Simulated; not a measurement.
# What AlAu (Pm-3m) distorts into

Aim: this structure of AlAu (Pm-3m) is to be tested for unstable modes, and one is followed downhill.

Program: an electronic-structure code. Level of theory: DFT PBEsol, scalar-relativistic, plane waves, PAW; PAW set soft_1. Results are calculated unless marked as measured.

### Step 1. Starting point

The structure is cubic, space group Pm-3m (No. 221). Conventional cell: a = 3.177 Å, b = 3.177 Å, c = 3.177 Å, α = 90.00°, β = 90.00°, γ = 90.00°. Al has 8 Au at 2.75 Å nearest. Nearest to Au lie 8 Al at 2.75 Å. Farther neighbours are not listed.

### Step 2. Phonons on a q mesh

The cell comes from relaxations at this level that are not shown. Stability and thermal properties need the whole zone. Linear response on a 4×4×4 q mesh gives force constants as far as a supercell of that size would.

input.yaml

```yaml
crystal:
  lattice:
    - [3.1773803787, 0.0, 0.0]
    - [0.0, 3.1773803787, 0.0]
    - [0.0, 0.0, 3.1773803787]
  atoms:
    - { symbol: Al, position: [0.0, 0.0, 0.0] }
    - { symbol: Au, position: [0.5, 0.5, 0.5] }
kpoints:
  mp_grid: { grid: [16, 16, 16] }
hamiltonian:
  xc: pbesol
  pseudopotentials: { kind: paw, paw: { folder: soft_1 }, xc_functional: pbe }
scf:
  occupations: { method: methfessel_paxton, width: 0.2 }
output:
  eigenvalues: true
phonons:
  method: dfpt
  qmesh: [4, 4, 4]
  temperatures: { t_max: 1000, t_step: 50 }
  qpath:
    path:
      - [[0.0, 0.0, 0.0], [0.0, 0.5, 0.0], [0.5, 0.5, 0.0], [0.0, 0.0, 0.0], [0.5, 0.5, 0.5], [0.0, 0.5, 0.0]]
      - [[0.5, 0.5, 0.5], [0.5, 0.5, 0.0]]
    npoints: 10
```

Launch:

```console
dft run input.yaml --threads 4 --pin off --max-ram 10240MiB --backend cpu --events-out ev --progress --plain --runs-dir out
```

Numbers of over 12 decimals in the logs are rounded to 6 here.

Output:

```text
Engine: dft, x86_64-unknown-linux-gnu
Pseudopotentials: kind: paw
Pseudopotential: Al, paw, valence charge 3, recommended cutoff 420 eV (normal), soft_1/Al.paw
Pseudopotential: Au, paw, valence charge 19, recommended cutoff 420 eV (normal), soft_1/Au.paw
Functional definition: PBEsol
  exchange = pbesol_x
  correlation = pbesol_c
Crystal: 2 atoms, lattice volume = 32.078 Å³
Basis set: ecut = 420 eV, 619 PW (Γ), exchange–correlation on 48×48×48 points (8 copies of the dense FFT grid, shifted against one another)
Bands: 15, of which v1, the nominal top of the filled ones, is band 11 counted from 1 (10 counted from 0)
Symmetry: 48 space group operations
k-points: 165 of 4096
Non-local potential: Al, projectors of the file, l = 0: 2, l = 1: 2, l = 2: 1
Non-local potential: Au, projectors of the file, l = 0: 3, l = 1: 2, l = 2: 2, l = 3: 1
PAW form: soft (Blöchl's): semilocal exchange-correlation on the pseudo side does not see the compensation charge
PAW frozen core: Al, regenerated for the run's functional, and the local potential with it (the file was generated under x = pbe(κ = 0.804, μ = 0.219515), c = pbe(β = 0.066725))
PAW frozen core: Au, regenerated for the run's functional, and the local potential with it (the file was generated under x = pbe(κ = 0.804, μ = 0.219515), c = pbe(β = 0.066725))
PAW one-centre angular grid: Al, 110 points (default); XC on 64 Gauss nodes
PAW one-centre angular grid: Au, 590 points (default); XC on 64 Gauss nodes
Initial density: superposition of atomic densities (chi_scale 0.1, normalization cell, long waves kept (reshape's long-wave potential 0.00 eV rms))
Initial wavefunctions: pseudopotential atomic-orbital guess
Functional: x = pbesol(κ = 0.804, μ = 0.123457), c = pbesol(β = 0.046)
SCF iter   1: F=—  HF=-13535.312844 eV  |F-HF|=—  |Δ(HF+E_count)|=         —  Δρ=1.12e-1  dr2=5.38e0  ethr=3.10e-3  ⟨swp⟩=4.1  Hψ=11231  notcnv=0
preconditioner: auto → none  [metal: Δε(μ)=0.009 eV  Ē_g=9.459 eV  σ=0.200 eV  W_gap=0.04  n_scr=6 (ndim 8)  ℏωp=24.5 eV  f_vac=0.000  D(μ)=0.86/eV (n_scr^D=6)  sad-step TF]
SCF iter   2: F=—  HF=-13534.481666 eV  |F-HF|=—  |Δ(HF+E_count)|=   8.31e-1  S|Δr|=    0.00e0  Δρ=6.62e-2  dr2=1.99e0  ethr=3.10e-3  ⟨swp⟩=2.7  Hψ=5290  notcnv=0  defer=6
SCF iter   3: F=—  HF=-13533.964081 eV  |F-HF|=—  |Δ(HF+E_count)|=   5.18e-1  S|Δr|=    0.00e0  Δρ=6.30e-3  dr2=2.08e-2  ethr=3.10e-3  ⟨swp⟩=2.1  Hψ=4270  notcnv=0  defer=6
SCF iter   4: F=—  HF=-13533.959179 eV  |F-HF|=—  |Δ(HF+E_count)|=   4.90e-3  S|Δr|=    0.00e0  Δρ=1.20e-3  dr2=5.01e-4  ethr=9.47e-5  ⟨swp⟩=2.1  Hψ=4695  notcnv=0  defer=6
SCF iter   5: F=—  HF=-13533.959066 eV  |F-HF|=—  |Δ(HF+E_count)|=   1.13e-4  S|Δr|=    0.00e0  Δρ=2.11e-4  dr2=1.81e-5  ethr=2.28e-6  ⟨swp⟩=2.4  Hψ=3473  notcnv=0  defer=6
SCF iter   6: F=—  HF=-13533.959063 eV  |F-HF|=—  |Δ(HF+E_count)|=   3.85e-6  S|Δr|=    0.00e0  Δρ=1.07e-5  dr2=6.07e-8  ethr=8.25e-8  ⟨swp⟩=2.2  Hψ=3489  notcnv=0  defer=6
SCF iter   7: F=—  HF=-13533.959062 eV  |F-HF|=—  |Δ(HF+E_count)|=   2.22e-7  S|Δr|=    0.00e0  Δρ=8.88e-7  dr2=1.32e-10  ethr=2.76e-10  ⟨swp⟩=2.1  Hψ=3636  notcnv=0  defer=6
SCF iter   8: F=-13533.959062 eV  HF=-13533.959062 eV  |F-HF|=3.64e-12  |Δ(HF+E_count)|=  6.37e-11  S|Δr|=    0.00e0  Δρ=1.57e-7  dr2=9.30e-12  ethr=1.00e-12  ⟨swp⟩=6.3  Hψ=11643  notcnv=0
the search or the solves at the SCF's close seem to have found levels that the self-consistency loop had missed (the run counts 1). By its estimate they hold under 1e-12 electrons; where the run keeps them, the occupations were computed again with them
SCF 1 converged in 8 iterations: F = -13533.959062 eV  dr2 = 9.30e-12
  greatest PAW one-centre occupation: 1.000 electrons in one spin orbital (limit 2), on the Au atom at site 1 (counted from 0), in its partial waves of l = 0
Initial density: read from a saved state, or passed on in memory by an earlier SCF of this step, an earlier step, the calling program or the single point that the run made first
iter 1 solved again at ethr=2.50e-9 eV; its pass at ethr=3.10e-3 eV (dr2=5.51e-7 eV) is discarded
SCF iter   1: F=—  HF=-13533.959062 eV  |F-HF|=—  |Δ(HF+E_count)|=         —  Δρ=1.66e-7  dr2=1.01e-11  ethr=2.50e-9  ⟨swp⟩=4.1  Hψ=19971  notcnv=0
preconditioner: auto → none  [metal: Δε(μ)=0.011 eV  Ē_g=10.369 eV  σ=0.200 eV  W_gap=0.05  n_scr=6 (ndim 8)  ℏωp=24.5 eV  f_vac=0.000  D(μ)=0.78/eV (n_scr^D=6)]
SCF iter   2: F=-13533.959062 eV  HF=-13533.959062 eV  |F-HF|=3.64e-12  |Δ(HF+E_count)|=   6.72e-8  S|Δr|=    0.00e0  Δρ=1.38e-7  dr2=5.05e-12  ethr=1.00e-12  ⟨swp⟩=2.6  Hψ=9888  notcnv=0
SCF 2 converged in 2 iterations: F = -13533.959062 eV  dr2 = 5.05e-12
phonons: the bands overlap, so this run is a metal and interpolates without the dipole-dipole term. If the crystal is really an insulator or semiconductor, its LO-TO splitting is missing
NSCF: frozen V_eff on 165 k-points
NSCF: frozen V_eff on 405 k-points
DFPT response loops at q = (0, 0, 0) (fractional): preconditioner auto → Kerker (q_TF=auto, 2.562 Å⁻¹) (partly filled bands, converged f_vac=0.000); β = 1.00, the filter's whole step (`scf.mixing.beta` (0.50) is not read by the response loops under this deck's `scf.mixing.preconditioner`; to damp them name `kerker` or `kerker_dos`, under which they read `scf.mixing.beta`, and type it under 1.00, their step now; both keys bind the ground state too); Broyden in place of MSR1
NSCF: frozen V_eff on 2592 k-points
DFPT response loops at q = (0, 0, 0.25) (fractional): mixed as the last ones told, above
NSCF: frozen V_eff on 1458 k-points
DFPT response loops at q = (0, 0, -0.5) (fractional): mixed as the last ones told, above
NSCF: frozen V_eff on 4608 k-points
DFPT response loops at q = (0, 0.25, 0.25) (fractional): mixed as the last ones told, above
NSCF: frozen V_eff on 2592 k-points
DFPT response loops at q = (0, 0.25, -0.5) (fractional): mixed as the last ones told, above
NSCF: frozen V_eff on 1458 k-points
DFPT response loops at q = (0, -0.5, -0.5) (fractional): mixed as the last ones told, above
NSCF: frozen V_eff on 4352 k-points
DFPT response loops at q = (0.25, 0.25, 0.25) (fractional): mixed as the last ones told, above
NSCF: frozen V_eff on 4608 k-points
DFPT response loops at q = (0.25, 0.25, -0.5) (fractional): mixed as the last ones told, above
NSCF: frozen V_eff on 2592 k-points
DFPT response loops at q = (0.25, -0.5, -0.5) (fractional): mixed as the last ones told, above
NSCF: frozen V_eff on 810 k-points
DFPT response loops at q = (-0.5, -0.5, -0.5) (fractional): mixed as the last ones told, above
SCF converged after 8 iterations
Stability not checked: this state was not tested for a lower state beside it, because cold or Methfessel-Paxton smearing, or corrected tetrahedra, fill the levels in a way that the test cannot read (fill_not_monotonic; see scf.lower_state_search)
Free energy (F): -13533.959062 eV
Harris-Foulkes:  -13533.959062 eV  (|F-HF|=3.64e-12)
Internal energy: -13533.958621 eV  (E = F + TS)
E sigma→0 (E₀):  -13533.958952 eV
Entropy (-TS):   -0.000441 eV (-0.221 meV/atom)
Fermi energy:    15.997068 eV
--- Per-component energies (eV) ---
  E_band       = -291.930362
  E_kinetic    = 601.460001
  E_local      = -2409.630157  (includes V_loc(G=0)·N_el)
  E_nonlocal   = 108.376199
  E_hartree    = 1050.123706
  E_xc         = -253.020458
  E_vxc        = -292.482957  (∫ρ·V_xc dr)
  E_paw        = -10045.635442  (= ΣΔE_a)
  E_vpaw       = -399.902275  (= ΣTr[D̂ρ^β])
  E_aug_tail   = 0.001591  (compensation charges beyond the density's cutoff)
  E_ewald      = -2585.962729
  E_core_change = 0.328666  (= ΣΔE_core)
  E_smearing   = -0.000441  (= −TS)
  E_closure    = 0.000000  (closes the sum)
  Σ components = -13533.959062   (vs F -13533.959062, Δ=0.00e0)
--- Band table (eV; the first three rows and the last of 165) ---
  k-point 0: bands = [... 7 lower, 11.0934, 11.0934, 11.0934, 18.7742, 18.7742, 18.7742, 23.0628, 23.3926]
  k-point 1: bands = [... 7 lower, 11.0496, 11.0496, 11.0980, 18.2425, 18.8788, 18.8788, 23.2120, 23.3161]
  k-point 2: bands = [... 7 lower, 10.9292, 10.9292, 11.1113, 17.1279, 19.1817, 19.1817, 23.1020, 23.3282]
  k-point 164: bands = [... 7 lower, 12.0463, 12.0463, 15.6239, 16.7183, 16.7183, 16.7183, 18.2421, 19.6988]
--- Phonons (Γ-DFPT): 2 representative perturbations + reference (Σ response iterations 7) ---
  ASR residual: 1.262e-4 → 0.000e0 eV/Å²; symmetrization residual: 6.966e-8 eV/Å²
  ASR residual per site (eV/Å²): 8.37e-6 1.26e-4
  Γ frequencies (cm⁻¹): 0.00 0.00 0.00 158.15 158.15 158.15
--- Phonons (arbitrary-q DFPT): 10 irreducible q on the 4×4×4 mesh ---
  q = [0.0000, 0.0000, 0.0000] (star 1, of the zone-centre solve; hermiticity 6.38e-8, symmetrization 2.22e-12): -0.00 -0.00 0.00 158.15 158.15 158.15
  q = [0.0000, 0.0000, 0.2500] (star 6, 4 solved perturbations in 4032 linear systems a pass and spin channel, the states on 1296 of 4096 k-point pairs; hermiticity 5.69e-7, symmetrization 3.31e-14): 22.70 22.70 64.93 170.86 170.86 224.96
  q = [0.0000, 0.0000, -0.5000] (star 3, 4 solved perturbations in 2268 linear systems a pass and spin channel, the states on 729 of 4096 k-point pairs; hermiticity 9.31e-14, symmetrization 3.41e-13): 30.90 30.90 79.73 178.55 178.55 283.16
  q = [0.0000, 0.2500, 0.2500] (star 12, 4 solved perturbations in 7056 linear systems a pass and spin channel, the states on 2304 of 4096 k-point pairs; hermiticity 5.05e-7, symmetrization 1.97e-13): -10.79 26.01 68.62 172.90 201.24 240.25
  q = [0.0000, 0.2500, -0.5000] (star 12, 6 solved perturbations on 1296 of 4096 k-point pairs; hermiticity 6.96e-7, symmetrization 5.01e-14): 20.17 49.13 49.29 172.48 212.06 256.53
  q = [0.0000, -0.5000, -0.5000] (star 3, 4 solved perturbations in 2268 linear systems a pass and spin channel, the states on 729 of 4096 k-point pairs; hermiticity 1.43e-6, symmetrization 3.16e-13): -42.52 -42.52 -23.08 163.78 234.72 234.72
  q = [0.2500, 0.2500, 0.2500] (star 8, 2 solved perturbations on 2176 of 4096 k-point pairs; hermiticity 5.90e-7, symmetrization 2.96e-12): 39.43 39.43 49.03 200.42 200.42 230.78
  q = [0.2500, 0.2500, -0.5000] (star 12, 4 solved perturbations in 7056 linear systems a pass and spin channel, the states on 2304 of 4096 k-point pairs; hermiticity 6.23e-7, symmetrization 1.42e-12): 32.51 34.80 54.60 200.75 207.11 237.89
  q = [0.2500, -0.5000, -0.5000] (star 6, 4 solved perturbations in 4032 linear systems a pass and spin channel, the states on 1296 of 4096 k-point pairs; hermiticity 6.16e-7, symmetrization 3.12e-13): 36.64 36.64 58.27 197.29 226.95 226.95
  q = [-0.5000, -0.5000, -0.5000] (star 1, 2 solved perturbations on 405 of 4096 k-point pairs; hermiticity 3.69e-13, symmetrization 1.59e-12): 69.40 69.40 69.40 219.86 219.86 219.86
  sum rule: each row above includes the acoustic sum rule's correction from the zone centre's row sums; it moved no ω² by more than (0.42 cm⁻¹)²
  mesh force constants: q→R imaginary residual 4.58e-18; ASR residual 1.262e-4 → 0.000e0 eV/Å²; symmetrization residual 1.776e-15 eV/Å²
  interpolated dispersion: 62 rows × 6 modes
  density of states and harmonic sums: on the 20×20×20 q-mesh, interpolated from the force constants of a 4×4×4 supercell (no non-analytic term)
  largest difference from the sums on the solved wave vectors: F 6.14e-2 eV, S 7.42e-5 and C_V 1.34e-5 eV/K
  zero-point energy: 0.045748 eV/cell   skipped modes (ω ≤ 0): 86, of them read as no rigid motion or as one in doubt: 83 (2.259e-1 modes/cell left out, lowest -42.52 cm⁻¹)   left out of the sums: 3.77e-2 of the cell's modes: C_V's classical limit lies that fraction below 3 k_B per atom; for a crystal, a wire or a layer, F and S can be off by more, and a phonons.interpolated_qmesh denser along its periods is the remedy for the sampling
```

Wall time 3.6 min (4 threads of Intel Xeon 6975P-C (Granite Rapids), shared host); peak memory 2.5 GiB.

This step gave:

```
volume per atom                                         : 16.04 Å³
gap on the k-mesh                                       : 0 eV
sum-rule residual before enforcement                    : 1.26e-4 eV/Å²
lowest frequency on the path                            : -42.52 cm⁻¹
point group                                             : m-3m
highest frequency on the path or at a solved wavevector : 283.2 cm⁻¹
highest optical mode at the zone centre (no LO-TO term) : 158.2 cm⁻¹
lowest optical zone-centre mode                         : 158.2 cm⁻¹
lowest mode on the q mesh (acoustic modes at Γ apart)   : -42.52 cm⁻¹
```

Frequencies (cm⁻¹) solved at each irreducible wavevector; negative means imaginary. Frequencies by wavevector, by row:

```
q in reciprocal lattice units  star  mode 1  mode 2  mode 3  mode 4  mode 5  mode 6
                        0 0 0     1       0       0       0   158.2   158.2   158.2
                     0 0 0.25     6    22.7    22.7    64.9   170.9   170.9     225
                     0 0 -0.5     3    30.9    30.9    79.7   178.6   178.6   283.2
                  0 0.25 0.25    12   -10.8      26    68.6   172.9   201.2   240.2
                  0 0.25 -0.5    12    20.2    49.1    49.3   172.5   212.1   256.5
                  0 -0.5 -0.5     3   -42.5   -42.5   -23.1   163.8   234.7   234.7
               0.25 0.25 0.25     8    39.4    39.4      49   200.4   200.4   230.8
               0.25 0.25 -0.5    12    32.5    34.8    54.6   200.8   207.1   237.9
               0.25 -0.5 -0.5     6    36.6    36.6    58.3   197.3   226.9   226.9
               -0.5 -0.5 -0.5     1    69.4    69.4    69.4   219.9   219.9   219.9
```

Interpolated from a 4×4×4 q mesh. Phonon branches along the path, in cm⁻¹:

```
    point  branch 1  branch 2  branch 3  branch 4  branch 5  branch 6
        Γ         0         0         0       158       158       158
  halfway        23        23        65       171       171       225
        X        31        31        80       178       178       283
  halfway        20        49        49       172       212       256
        M       -42       -42       -23       164       235       235
  halfway       -11        26        69       173       201       240
        Γ         0         0         0       158       158       158
  halfway        39        39        49       200       200       231
        R        69        69        69       220       220       220
  halfway        32        35        55       201       207       238
        X        31        31        80       178       178       283
jump to R        69        69        69       220       220       220
  halfway        37        37        58       197       227       227
        M       -42       -42       -23       164       235       235
```

The phonon branches as a text plot (rows in cm⁻¹):

```
    276 |      ****                                    ***
    263 |     *    *                                  *
    249 |    *      **    ***                        *
    236 |             ****   *          *          **         ***
    222 |   *       **   **   *        * **********       ****
    209 |          *       **  *     **  ***      ***      **
    195 |         *          **     *  **           ***      *
    181 |  *  *****            **    **                ***    *
    168 |*****     *************** **                          **
    154 |**                      ***
    141 |
    127 |
    114 |
    100 |
     86 |       *                                        *
     73 |    *** **        ***               *****     ** **
     59 |   *      *      *   **     ***   ***   **** *    ***
     46 |  *      ***           *   *   *****     *  ***    *
     32 | *   ***** **   *   *   * *   *           *******   **
     19 |* ***     **     *** ***    **                        *
      5 |**          *           ** *
     -9 |            *   * **** ** *
    -22 |             *** *    *                              * *
    -36 |             ****                                     **
         Γ      X      M          Γ            R        X|R     M
```

Symmetry leaves 10 wavevectors to solve. The lowest mode among them, the acoustic zeros apart, lies at q = (0, -0.5, -0.5) and is imaginary, 42.5i cm⁻¹, so the energy falls along it.

### Step 3. The mode frozen in, largest atomic shift 0 Å

The mode followed lies at q = (0, -0.5, -0.5) with frequency 42.5i cm⁻¹ and is 2-fold degenerate, the softest among the wavevectors solved. At small amplitude the distorted cell has space group no. 51 by a symmetry search on the positions. The undistorted cell that holds it gives the zero of energy on the same k mesh.

System of this step: AlAu. The structure is cubic, space group Pm-3m (No. 221). The conventional cell has a = 3.177 Å, b = 3.177 Å, c = 3.177 Å, α = 90.00°, β = 90.00°, γ = 90.00°. Al has 8 Au at 2.75 Å nearest. Nearest to Au lie 8 Al at 2.75 Å. Farther neighbours are not listed.

input.yaml, the sections that differ from step 2:

```yaml
crystal:
  lattice:
    - [-3.1773803787, 0.0, 0.0]
    - [0.0, -3.1773803787, -3.1773803787]
    - [0.0, -3.1773803787, 3.1773803787]
  atoms:
    - { symbol: Al, position: [0.0, 0.0, 0.0] }
    - { symbol: Al, position: [0.0, 0.5, 0.5] }
    - { symbol: Au, position: [0.5, 0.0, 0.5] }
    - { symbol: Au, position: [0.5, 0.5, 0.0] }
kpoints:
  mp_grid: { grid: [14, 10, 10] }
output:
  forces: true
  stress: true
  eigenvalues: true
# hamiltonian, scf: as in step 2
# phonons: removed
```

Output:

```text
[...]
Crystal: 4 atoms, lattice volume = 64.156 Å³
Basis set: ecut = 420 eV, 1243 PW (Γ), exchange–correlation on 48×64×64 points (8 copies of the dense FFT grid, shifted against one another)
Bands: 27, of which v1, the nominal top of the filled ones, is band 22 counted from 1 (21 counted from 0)
Symmetry: 32 space group operations
[...]
k-points: 168 of 1400
[...]
k-point 0: bands = [... 18 lower, 11.9942, 12.2445, 12.2445, 14.6744, 16.8746, 18.7742, 18.7742, 18.7745, ... 1 higher]
  k-point 1: bands = [... 18 lower, 11.5365, 11.8010, 12.7481, 15.0644, 17.1318, 18.4394, 18.5276, 18.9085, ... 1 higher]
  k-point 2: bands = [... 18 lower, 11.0235, 11.0758, 13.3994, 15.5433, 17.7563, 17.9268, 18.0187, 19.2984, ... 1 higher]
  k-point 167: bands = [... 18 lower, 12.2439, 12.2439, 12.2454, 12.2454, 14.6740, 14.6740, 16.8741, 16.8741, ... 1 higher]
[key lines of the parts left out:]
SCF converged after 8 iterations
Free energy (F): -27067.922129 eV
Fermi energy:    15.984981 eV
P = ⅓ Tr σ = -0.0831 GPa (-0.831 kbar)
```

Elapsed: 2 s, on 4 threads; peak memory 0.55 GiB; 7.3 s of CPU time.

This step gave:

- pressure: -0.08309 GPa
- energy from the undistorted cell: 0 meV/atom

The run ends at a pressure of -0.08 GPa.

(Continued in part 2 of 3.)

[Logs are printed without paths, hosts, clocks, repeated set-up lines and the standing remarks that a program may print on its own settings, such as how far it seeks lower states.]

[Hosts, paths, dates, database ids (printed as entryN), source tags and the programs' standing remarks are cut or masked in the printed files.]
